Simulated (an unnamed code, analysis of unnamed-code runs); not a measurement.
# The vacancy V_S (site 2) in Li9S3N (Pm-3m) at charge +1

How does the lattice of Li9S3N (Pm-3m) respond to V_S (site 2) at charge +1, and which states lie at the filling edge? The model is a cell of 78 host atoms with 1 S taken out.

Method: plane-wave PAW DFT, PBEsol; relaxation and single points of a defect supercell at fixed charge in a uniform background, in the unnamed code.

## 1. Starting point

The cell holds 77 atoms: 54 Li, 17 S and 6 N. Its edges and angles: a = 12.197 Å, b = 7.714 Å, c = 10.909 Å, α = 90.0°, β = 90.0°, γ = 108.4°. It derives from Li9S3N (space group Pm-3m). Nearest the centre at fractional (0.667, 0.833, 0.500): Li3 at 2.48 Å, Li54 at 2.48 Å, Li57 at 2.48 Å, Li9 at 2.48 Å, Li24 at 2.48 Å, Li51 at 2.48 Å, Li44 at 2.48 Å, Li26 at 2.48 Å. The cell carries charge +1.

Coordinates:

```xyz
77
Lattice="10.9095 5.4547 0.0000 -5.4547 5.4547 0.0000 0.0000 0.0000 10.9095" Properties=species:S:1:pos:R:3 pbc="T T T"
Li   -1.1835    1.1835    4.2713
Li   -1.1835    6.6382    4.2713
Li    4.2713    6.6382    4.2713
Li    1.1835    1.1835    1.1835
Li    1.1835    6.6382    1.1835
Li    6.6382    6.6382    1.1835
Li   -1.1835    4.2713    4.2713
Li    4.2713    4.2713    4.2713
Li    4.2713    9.7260    4.2713
Li   -4.2713    4.2713    1.1835
Li    1.1835    4.2713    1.1835
Li    6.6382    4.2713    1.1835
Li   -1.1835    1.1835    1.1835
Li   -1.1835    6.6382    1.1835
Li    4.2713    6.6382    1.1835
Li   -1.1835    4.2713    1.1835
Li    4.2713    4.2713    1.1835
Li    4.2713    9.7260    1.1835
Li   -2.7274    2.7274    2.7274
Li    2.7274    2.7274    2.7274
Li    2.7274    8.1821    2.7274
Li   -4.2713    4.2713    4.2713
Li    1.1835    4.2713    4.2713
Li    6.6382    4.2713    4.2713
Li    1.1835    1.1835    4.2713
Li    1.1835    6.6382    4.2713
Li    6.6382    6.6382    4.2713
S    -2.7274    2.7274    0.0000
S     2.7274    2.7274    0.0000
S     2.7274    8.1821    0.0000
S     0.0000    2.7274    2.7274
S     5.4547    2.7274    2.7274
S     5.4547    8.1821    2.7274
S    -2.7274    5.4547    2.7274
S     2.7274    5.4547    2.7274
S     8.1821    5.4547    2.7274
N     0.0000    0.0000    0.0000
N     0.0000    5.4547    0.0000
N     5.4547    5.4547    0.0000
Li   -1.1835    1.1835    9.7260
Li   -1.1835    6.6382    9.7260
Li    4.2713    6.6382    9.7260
Li    1.1835    1.1835    6.6382
Li    1.1835    6.6382    6.6382
Li    6.6382    6.6382    6.6382
Li   -1.1835    4.2713    9.7260
Li    4.2713    4.2713    9.7260
Li    4.2713    9.7260    9.7260
Li   -4.2713    4.2713    6.6382
Li    1.1835    4.2713    6.6382
Li    6.6382    4.2713    6.6382
Li   -1.1835    1.1835    6.6382
Li   -1.1835    6.6382    6.6382
Li    4.2713    6.6382    6.6382
Li   -1.1835    4.2713    6.6382
Li    4.2713    4.2713    6.6382
Li    4.2713    9.7260    6.6382
Li   -2.7274    2.7274    8.1821
Li    2.7274    2.7274    8.1821
Li    2.7274    8.1821    8.1821
Li   -4.2713    4.2713    9.7260
Li    1.1835    4.2713    9.7260
Li    6.6382    4.2713    9.7260
Li    1.1835    1.1835    9.7260
Li    1.1835    6.6382    9.7260
Li    6.6382    6.6382    9.7260
S    -2.7274    2.7274    5.4547
S     2.7274    2.7274    5.4547
S     0.0000    2.7274    8.1821
S     5.4547    2.7274    8.1821
S     5.4547    8.1821    8.1821
S    -2.7274    5.4547    8.1821
S     2.7274    5.4547    8.1821
S     8.1821    5.4547    8.1821
N     0.0000    0.0000    5.4547
N     0.0000    5.4547    5.4547
N     5.4547    5.4547    5.4547
```

Screening for the image-charge correction: ε∞ = 4.54, ε0 = 11.18, from a response run on this crystal (DFPT, PBEsol) at that run's own cell.

The cell's shortest repeat is 7.7 Å.

Spin is on, and the cell's moment is fixed at 1 μB.

## 2. Relaxing the atoms, PBEsol

Random displacements of about 0.03 Å break the site symmetry at the start, so that the relaxation can reach a distorted minimum if there is one. Forces are taken at the zone centre alone. The cell holds 1 electron fewer than the neutral one, with a uniform background that keeps it neutral on the whole. The electron count is odd, so at least one spin is unpaired; this run locks the moment at 1 μB.

Contents of qp1_M1.relax_smeared/input.yaml:

```yaml
crystal:
  lattice:
    - [10.90945604, 5.45472802, 0.0]
    - [-5.45472802, 5.45472802, 0.0]
    - [0.0, 0.0, 5.45472802]
  atoms:
    - { symbol: Li, position: [0.0, 0.21696274, 0.78303726] }
    - { symbol: Li, position: [0.33333333, 0.8836294, 0.78303726] }
    - { symbol: Li, position: [0.66666667, 0.55029607, 0.78303726] }
    - { symbol: Li, position: [0.14464182, 0.07232091, 0.21696274] }
    - { symbol: Li, position: [0.47797516, 0.73898758, 0.21696274] }
    - { symbol: Li, position: [0.81130849, 0.40565425, 0.21696274] }
    - { symbol: Li, position: [0.18869151, 0.59434575, 0.78303726] }
    - { symbol: Li, position: [0.52202484, 0.26101242, 0.78303726] }
    - { symbol: Li, position: [0.85535818, 0.92767909, 0.78303726] }
    - { symbol: Li, position: [0.0, 0.78303726, 0.21696274] }
    - { symbol: Li, position: [0.33333333, 0.44970393, 0.21696274] }
    - { symbol: Li, position: [0.66666667, 0.1163706, 0.21696274] }
    - { symbol: Li, position: [0.0, 0.21696274, 0.21696274] }
    - { symbol: Li, position: [0.33333333, 0.8836294, 0.21696274] }
    - { symbol: Li, position: [0.66666667, 0.55029607, 0.21696274] }
    - { symbol: Li, position: [0.18869151, 0.59434575, 0.21696274] }
    - { symbol: Li, position: [0.52202484, 0.26101242, 0.21696274] }
    - { symbol: Li, position: [0.85535818, 0.92767909, 0.21696274] }
    - { symbol: Li, position: [0.0, 0.5, 0.5] }
    - { symbol: Li, position: [0.33333333, 0.16666667, 0.5] }
    - { symbol: Li, position: [0.66666667, 0.83333333, 0.5] }
    - { symbol: Li, position: [0.0, 0.78303726, 0.78303726] }
    - { symbol: Li, position: [0.33333333, 0.44970393, 0.78303726] }
    - { symbol: Li, position: [0.66666667, 0.1163706, 0.78303726] }
    - { symbol: Li, position: [0.14464182, 0.07232091, 0.78303726] }
    - { symbol: Li, position: [0.47797516, 0.73898758, 0.78303726] }
    - { symbol: Li, position: [0.81130849, 0.40565425, 0.78303726] }
    - { symbol: S, position: [0.0, 0.5, 0.0] }
    - { symbol: S, position: [0.33333333, 0.16666667, 0.0] }
    - { symbol: S, position: [0.66666667, 0.83333333, 0.0] }
    - { symbol: S, position: [0.16666667, 0.33333333, 0.5] }
    - { symbol: S, position: [0.5, 0.0, 0.5] }
    - { symbol: S, position: [0.83333333, 0.66666667, 0.5] }
    - { symbol: S, position: [0.16666667, 0.83333333, 0.5] }
    - { symbol: S, position: [0.5, 0.5, 0.5] }
    - { symbol: S, position: [0.83333333, 0.16666667, 0.5] }
    - { symbol: "N", position: [0.0, 0.0, 0.0] }
    - { symbol: "N", position: [0.33333333, 0.66666667, 0.0] }
    - { symbol: "N", position: [0.66666667, 0.33333333, 0.0] }
  supercell: [1, 1, 2]
  defects: [{ vacancy: 68 }]
total_charge: 1
basis:
  ecutwfc: 420
  xc_grid: 2
hamiltonian:
  xc: pbesol
kpoints:
  mp_grid: { grid: [1, 1, 1] }
magnetization:
  spin_polarized: true
  initial_magnetization: 1
  spin_locking: { lock_magnetization: hard }
scf:
  occupations: { method: fermi_dirac, width: 0.01 }
  max_iter: 80
output:
  forces: true
  charged_corrections: { epsilon: 4.54, static_epsilon: 11.18 }
relax:
  f_tol: 0.01
  max_steps: 80
  random_displacement: { amplitude: 0.03, seed: 7 }
checkpoint:
  write: "../qp1_M1.relax_smeared.run"
  compress: false
  write_wavefunctions: true
  write_every: 100000
```

On the command line:

```console
$ dft run input.yaml --threads 4 --pin off --max-ram 7536MiB --backend cpu --events-out ev --progress --plain --runs-dir out
```

Numbers of over 12 decimals in the logs are rounded to 6 here.

Output:

```text
[... repeated set-up lines and file paths are left out, and long positions are rounded to six places ...]
Engine: dft, x86_64-unknown-linux-gnu
Pseudopotentials: kind: paw
Pseudopotential: Li, paw, valence charge 3, recommended cutoff 420 eV (normal), Li.paw
Pseudopotential: S, paw, valence charge 6, recommended cutoff 420 eV (normal), S.paw
Pseudopotential: N, paw, valence charge 5, recommended cutoff 420 eV (normal), N.paw
Functional definition: PBEsol
  exchange = pbesol_x
  correlation = pbesol_c
Crystal: 77 atoms, lattice volume = 973.802 Å³
Basis set: ecut = 420 eV, 19067 PW (Γ), exchange–correlation on 180×108×150 points (8 copies of the dense FFT grid, shifted against one another)
Bands: 224, of which v1, the nominal top of the filled ones, is band 147 counted from 1 (146 counted from 0)
Symmetry: 1 space group operations
k-points: 1
Non-local potential: Li, projectors of the file, l = 0: 3, l = 1: 2, l = 2: 1
Non-local potential: S, projectors of the file, l = 0: 2, l = 1: 2, l = 2: 2
Non-local potential: N, projectors of the file, l = 0: 2, l = 1: 2, l = 2: 1
PAW form: soft (Blöchl's): semilocal exchange-correlation on the pseudo side does not see the compensation charge
PAW frozen core: S, regenerated for the run's functional, and the local potential with it (the file was generated under x = pbe(κ = 0.804, μ = 0.219515), c = pbe(β = 0.066725))
PAW frozen core: N, regenerated for the run's functional, and the local potential with it (the file was generated under x = pbe(κ = 0.804, μ = 0.219515), c = pbe(β = 0.066725))
PAW one-centre angular grid: Li, 110 points (default); XC on 64 Gauss nodes
PAW one-centre angular grid: S, 110 points (default); XC on 64 Gauss nodes
PAW one-centre angular grid: N, 110 points (default); XC on 64 Gauss nodes
Initial density: superposition of atomic densities (chi_scale 0.1, normalization cell, long waves kept (reshape's long-wave potential 0.28 eV rms))
Starting moments: Σ|m| = 1 μB on 77 of 77 sites
Initial wavefunctions: pseudopotential atomic-orbital guess
Functional: x = pbesol(κ = 0.804, μ = 0.123457), c = pbesol(β = 0.046)
SCF iter   1: F=—  HF=-28367.490704 eV  |F-HF|=—  |Δ(HF+E_count)|=         —  Δρ=2.24e-2 (↑2.07e-2 ↓2.24e-2)  dr2=3.95e1  dr2_m=3.86e-2  M=1.000 μB ∫|m|=1.005 μB  β_m=0.30  ethr=3.10e-3  ⟨swp⟩=6.0  Hψ=1940  notcnv=0  defer=114
preconditioner: auto → Resta (q_TF=auto, 2.233 Å⁻¹)  ε∞=3.4  [insulator: Δε(μ)=1.014 eV  Ē_g=10.434 eV  σ=0.010 eV  W_gap=1.00  n_scr=176 (ndim 8)  ℏωp=16.2 eV  f_vac=0.000  D(μ)=0.00/eV (n_scr^D=0)  ε∞_Penn≈3.4]
spin=Collinear: Resta preconditioning applied to the charge; magnetization (m = ρ↑ − ρ↓) channel mixes plain (no charge-response kernel on spin).
SCF iter   2: F=—  HF=-28359.731139 eV  |F-HF|=—  |Δ(HF+E_count)|=    7.76e0  Δρ=1.34e-2 (↑1.20e-2 ↓1.34e-2)  dr2=1.19e1  dr2_m=2.15e-2  M=1.000 μB ∫|m|=1.012 μB  β_m=0.43  ethr=3.10e-3  ⟨swp⟩=2.0  Hψ=714  notcnv=0  defer=142
SCF iter   3: F=—  HF=-28356.857470 eV  |F-HF|=—  |Δ(HF+E_count)|=    2.87e0  Δρ=6.92e-3 (↑6.45e-3 ↓6.92e-3)  dr2=2.50e0  dr2_m=4.74e-3  M=1.000 μB ∫|m|=1.042 μB  β_m=0.63  ethr=3.10e-3  ⟨swp⟩=2.0  Hψ=420  notcnv=0  defer=142
SCF iter   4: F=—  HF=-28356.212678 eV  |F-HF|=—  |Δ(HF+E_count)|=   6.45e-1  Δρ=1.11e-3 (↑1.11e-3 ↓1.08e-3)  dr2=5.51e-2  dr2_m=1.66e-4  M=1.000 μB ∫|m|=1.088 μB  β_m=0.73  ethr=8.54e-4  ⟨swp⟩=2.0  Hψ=564  notcnv=0  defer=144
SCF iter   5: F=—  HF=-28356.229707 eV  |F-HF|=—  |Δ(HF+E_count)|=   1.70e-2  Δρ=7.28e-4 (↑6.81e-4 ↓7.28e-4)  dr2=2.25e-2  dr2_m=1.77e-5  M=1.000 μB ∫|m|=1.093 μB  β_m=0.68  ethr=1.88e-5  ⟨swp⟩=2.5  Hψ=467  notcnv=0  defer=144
SCF iter   6: F=—  HF=-28356.228639 eV  |F-HF|=—  |Δ(HF+E_count)|=   1.07e-3  Δρ=3.14e-4 (↑3.14e-4 ↓2.91e-4)  dr2=4.20e-3  dr2_m=5.23e-6  M=1.000 μB ∫|m|=1.095 μB  β_m=0.66  ethr=7.66e-6  ⟨swp⟩=2.5  Hψ=467  notcnv=0  defer=144
SCF iter   7: F=—  HF=-28356.228817 eV  |F-HF|=—  |Δ(HF+E_count)|=   1.78e-4  Δρ=6.03e-5 (↑6.03e-5 ↓5.59e-5)  dr2=1.69e-4  dr2_m=2.51e-7  M=1.000 μB ∫|m|=1.095 μB  β_m=0.83  ethr=1.43e-6  ⟨swp⟩=2.0  Hψ=569  notcnv=0  defer=144
SCF iter   8: F=—  HF=-28356.228464 eV  |F-HF|=—  |Δ(HF+E_count)|=   3.53e-4  Δρ=2.74e-5 (↑2.74e-5 ↓2.64e-5)  dr2=3.77e-5  dr2_m=2.74e-8  M=1.000 μB ∫|m|=1.095 μB  β_m=0.70  ethr=5.77e-8  ⟨swp⟩=2.0  Hψ=558  notcnv=0  defer=144
SCF iter   9: F=—  HF=-28356.228461 eV  |F-HF|=—  |Δ(HF+E_count)|=   3.36e-6  Δρ=8.83e-6 (↑8.23e-6 ↓8.83e-6)  dr2=4.70e-6  dr2_m=1.01e-8  M=1.000 μB ∫|m|=1.095 μB  β_m=0.66  ethr=1.29e-8  ⟨swp⟩=2.0  Hψ=455  notcnv=0  defer=144
SCF iter  10: F=-28356.228460 eV  HF=-28356.228460 eV  |F-HF|=1.25e-8  |Δ(HF+E_count)|=   5.68e-7  Δρ=2.09e-6 (↑2.00e-6 ↓2.09e-6)  dr2=1.92e-7  dr2_m=2.40e-9  M=1.000 μB ∫|m|=1.095 μB  ethr=8.53e-10  ⟨swp⟩=3.0  Hψ=896  notcnv=0
SCF 1 converged in 10 iterations: F = -28356.228460 eV  dr2 = 1.92e-7
  greatest PAW one-centre occupation: 1.000 electrons in one spin orbital (limit 2), on the Li atom at site 15 (counted from 0), in its partial waves of l = 0
relax step   1: F+E_penalty+E_count = -28356.22846036 eV  Δ(F+E_penalty+E_count) = +0.000e0 eV  max|allowed force component| = 6.483e-1 eV/Å  Δτ_max = 0.0000 Å  (10 SCF iters, dr2 threshold 2.50e-6 eV, accepted)
[... the SCF cycles and remarks between the steps are left out from here to the last step ...]
relax step   2: F+E_penalty+E_count = -28356.75481340 eV  Δ(F+E_penalty+E_count) = -5.264e-1 eV  max|allowed force component| = 2.260e-1 eV/Å  Δτ_max = 0.1953 Å  (7 SCF iters, dr2 threshold 2.63e-5 eV, accepted)
relax step   3: F+E_penalty+E_count = -28356.77523511 eV  Δ(F+E_penalty+E_count) = -2.042e-2 eV  max|allowed force component| = 1.692e-1 eV/Å  Δτ_max = 0.0479 Å  (7 SCF iters, dr2 threshold 3.19e-6 eV, accepted)
relax step   4: F+E_penalty+E_count = -28356.81935135 eV  Δ(F+E_penalty+E_count) = -4.412e-2 eV  max|allowed force component| = 4.615e-2 eV/Å  Δτ_max = 0.0411 Å  (7 SCF iters, dr2 threshold 3.48e-6 eV, accepted)
relax step   5: F+E_penalty+E_count = -28356.82307502 eV  Δ(F+E_penalty+E_count) = -3.724e-3 eV  max|allowed force component| = 1.312e-2 eV/Å  Δτ_max = 0.0102 Å  (7 SCF iters, dr2 threshold 1.58e-7 eV, accepted)
SCF iter   1: F=—  HF=-28356.823816 eV  |F-HF|=—  |Δ(HF+E_count)|=         —  Δρ=6.31e-5 (↑5.46e-5 ↓6.31e-5)  dr2=1.52e-4  dr2_m=3.52e-7  M=1.000 μB ∫|m|=1.099 μB  β_m=0.30  ethr=7.10e-7  ⟨swp⟩=5.0  Hψ=1116  notcnv=0  defer=94
SCF iter   2: F=—  HF=-28356.823786 eV  |F-HF|=—  |Δ(HF+E_count)|=   3.01e-5  Δρ=4.36e-5 (↑3.69e-5 ↓4.36e-5)  dr2=6.46e-5  dr2_m=1.86e-7  M=1.000 μB ∫|m|=1.099 μB  β_m=0.56  ethr=5.18e-8  ⟨swp⟩=2.0  Hψ=518  notcnv=0  defer=95
SCF iter   3: F=—  HF=-28356.823338 eV  |F-HF|=—  |Δ(HF+E_count)|=   4.47e-4  Δρ=1.52e-5 (↑1.44e-5 ↓1.52e-5)  dr2=1.06e-5  dr2_m=1.01e-8  M=1.000 μB ∫|m|=1.099 μB  β_m=0.52  ethr=2.20e-8  ⟨swp⟩=2.0  Hψ=452  notcnv=0  defer=95
SCF iter   4: F=—  HF=-28356.823336 eV  |F-HF|=—  |Δ(HF+E_count)|=   1.72e-6  Δρ=3.47e-6 (↑3.32e-6 ↓3.47e-6)  dr2=6.19e-7  dr2_m=1.09e-9  M=1.000 μB ∫|m|=1.099 μB  β_m=0.66  ethr=3.63e-9  ⟨swp⟩=2.0  Hψ=452  notcnv=0  defer=95
SCF iter   5: F=-28356.823336 eV  HF=-28356.823336 eV  |F-HF|=6.43e-9  |Δ(HF+E_count)|=   5.79e-8  Δρ=1.11e-6 (↑1.06e-6 ↓1.11e-6)  dr2=4.49e-8  dr2_m=1.17e-10  M=1.000 μB ∫|m|=1.099 μB  ethr=3.41e-11  ⟨swp⟩=3.0  Hψ=1042  notcnv=0
SCF 6 converged in 5 iterations: F = -28356.823336 eV  dr2 = 4.49e-8
relax step   6: F+E_penalty+E_count = -28356.82333624 eV  Δ(F+E_penalty+E_count) = -2.612e-4 eV  max|allowed force component| = 4.620e-3 eV/Å  Δτ_max = 0.0035 Å  (5 SCF iters, accepted)
NSCF: frozen V_eff on 1 k-points
the band table was solved once a step of the walk had ended and its energy, with any forces and stress, was formed, with the checks that follow a solve (1884 applications of the Hamiltonian). They found nothing against the state; [...]
SCF converged after 5 iterations
Magnetization: 1.0000 μB (147.0000 up, 146.0000 down)
Absolute magnetization: 1.0989 μB (∫|ρ↑−ρ↓|, with the PAW one-centre terms)
Spin contamination: 0.0045 ħ² per cell (⟨S²⟩ above its minimum at these occupations)
Per-site moments (μB) at R_I (Å): [(0.000206992, 0.850537), (0.000207444, 0.850834), (0.00949814, 0.833635), [... 74 left out ...]
Free energy (F): -28356.823336 eV
Harris-Foulkes:  -28356.823336 eV  (|F-HF|=6.43e-9)
Internal energy: -28356.823336 eV  (E = F + TS)
E sigma→0 (E₀):  -28356.823336 eV
Fermi energy:    4.607990 (↑ 5.069713, ↓ 4.291968) eV
--- Per-component energies (eV) ---
  E_band       = -4493.269978
  E_kinetic    = 3831.245726
  E_local      = -9921.203801  (includes V_loc(G=0)·N_el)
  E_nonlocal   = -1031.693432
  E_hartree    = 3092.994642
  E_xc         = -2596.491599
  E_vxc        = -2728.193686  (∫ρ·V_xc dr)
  E_paw        = -11723.861335  (= ΣΔE_a)
  E_vpaw       = -829.411504  (= ΣTr[D̂ρ^β])
  E_aug_tail   = 0.001685  (compensation charges beyond the density's cutoff)
  E_ewald      = -10009.036953
  E_core_change = 1.221731  (= ΣΔE_core)
  E_smearing   = -0.000000  (= −TS)
  E_closure    = 0.000000  (closes the sum)
  E_deformation_potential = 13.805816  (in the stress; not in F)
  Σ components = -28356.823336   (vs F -28356.823336, Δ=0.00e0)
--- Forces (eV/Å), atoms counted from 1 ---
  atom   1  Li    -0.00041686    -0.00186071    -0.00199115
  atom   2  Li     0.00036073    -0.00013241    -0.00011837
  atom   3  Li     0.00064122    -0.00103272     0.00034921
  [... 5 atoms left out ...]
  atom   9  Li     0.00047228     0.00004712    -0.00141299
  [... 11 atoms left out ...]
  atom  21  Li    -0.00045661    -0.00327332    -0.00072097
  [... 2 atoms left out ...]
  atom  24  Li    -0.00130224     0.00083003    -0.00053309
  [... 1 atom left out ...]
  atom  26  Li    -0.00179417    -0.00097416     0.00071283
  [... 17 atoms left out ...]
  atom  44  Li    -0.00023968    -0.00118554    -0.00057703
  [... 6 atoms left out ...]
  atom  51  Li     0.00043867    -0.00034112    -0.00144753
  [... 2 atoms left out ...]
  atom  54  Li    -0.00012839    -0.00007954    -0.00054432
  [... 2 atoms left out ...]
  atom  57  Li     0.00038650     0.00054012    -0.00110902
  [... 2 atoms left out ...]
  atom  60  Li    -0.00039914     0.00019760     0.00029376
  [... 17 atoms left out ...]
  max |Σ_I F_I| component: 1.47e-5 eV/Å
--- Charged-cell corrections in eV (Makov–Payne, q = +1.000 e, ε = 11.180) ---
  F (periodic)     = -28356.823336  (uncorrected; the corrections below are reported, never added to it)
  E_corr1          = +0.175183  (monopole, q²α_M/2εL)
  F Makov-Payne    = -28356.648154  (F + E_corr1; no measured alignment; for a localised charge, not one spread in a band: unchecked)
  no potential alignment in this run, which stands beside a crystal: run the host's input off dft write-host-input, and read the two finished runs by dft place-levels (neither reads a slab, a wire or a sheet, whose cell leaves a vacuum)
--- Band table (eV) ---
  k-point 0 ↑: bands = ["-41.7622", "-41.7596", "-41.7515", "-41.7510", [... 216 left out ...] "11.4005", "11.4856", "11.6320", "11.6571"]
  k-point 0 ↓: bands = ["-41.7523", "-41.7497", "-41.7495", "-41.7491", [... 216 left out ...] "11.5155", "11.6481", "11.6662", "11.7232"]
--- Relaxed structure (6 steps of the walk, 6 accepted, 0 SCFs on fresh bases) ---
  F+E_penalty+E_count = -28356.82333624 eV   max|allowed force component| = 4.620e-3 eV/Å
  atoms:
    - { symbol: Li, position: [0.001382, 0.221127, 0.393383] }
    - { symbol: Li, position: [0.332132, 0.886367, 0.393173] }
    - { symbol: Li, position: [0.666533, 0.537416, 0.384106] }
    [... 5 atoms left out ...]
    - { symbol: Li, position: [0.863834, 0.931729, 0.383886] }
    [... 11 atoms left out ...]
    - { symbol: Li, position: [0.666815, 0.833477, 0.233110] }
    [... 2 atoms left out ...]
    - { symbol: Li, position: [0.666762, 0.128566, 0.384331] }
    [... 1 atom left out ...]
    - { symbol: Li, position: [0.469551, 0.734214, 0.383829] }
    [... 17 atoms left out ...]
    - { symbol: Li, position: [0.469394, 0.734780, 0.616287] }
    [... 6 atoms left out ...]
    - { symbol: Li, position: [0.666416, 0.128882, 0.616082] }
    [... 2 atoms left out ...]
    - { symbol: Li, position: [0.666814, 0.537487, 0.615884] }
    [... 2 atoms left out ...]
    - { symbol: Li, position: [0.863850, 0.931559, 0.616285] }
    [... 2 atoms left out ...]
    - { symbol: Li, position: [0.666711, 0.833037, 0.766856] }
    [... 17 atoms left out ...]
```

Run time: 47 s. Hardware: 4 threads of Intel Xeon Platinum 8488C (Sapphire Rapids), shared host; peak memory 1.7 GiB; 2.6 min of CPU time.

The steps of the relaxation:

```tsv
step	energy less that of the first step (eV)	largest force component (eV/Å)
1	0.0000	0.6483
2	-0.5264	0.2260
3	-0.5468	0.1692
4	-0.5909	0.0462
5	-0.5946	0.0131
6	-0.5949	0.0046
```

The atoms that moved most (Å, from the sites as typed, ahead of the random displacement):

```tsv
atom	dx	dy	dz	length
Li21	0.000	0.003	-0.184	0.184
Li60	0.001	0.000	0.184	0.184
Li44	-0.072	-0.068	0.085	0.131
Li57	0.070	0.069	0.085	0.130
Li51	-0.072	0.068	0.083	0.130
Li9	0.069	0.070	-0.083	0.129
Li26	-0.067	-0.070	-0.084	0.128
Li54	0.070	-0.068	0.081	0.127
```

The largest force component ends at 0.0046 eV/Å, within the tolerance of 0.01 eV/Å. The energy fell by 0.59 eV, counted from the randomly displaced start.

Neighbours of the ideal centre at the end:

```tsv
atom	distance (Å)
Li24	2.603
Li51	2.609
Li3	2.609
Li26	2.609
Li54	2.609
Li9	2.610
Li57	2.611
Li44	2.612
```

(Continued in part 2 of 2.)

[Logs are printed without paths, hosts, clocks, repeated set-up lines and the standing remarks that a program may print on its own settings, such as how far it seeks lower states.]

[Hosts, paths, dates, database ids (printed as entryN), source tags and the programs' standing remarks are cut or masked in the printed files.]

[A defect's name tells the site on which it was built; relaxed atoms can leave that site.]

[For some hosts the program warned that the k-mesh of the response run may be too coarse for force constants and the static dielectric constant; such warnings are not shown here.]
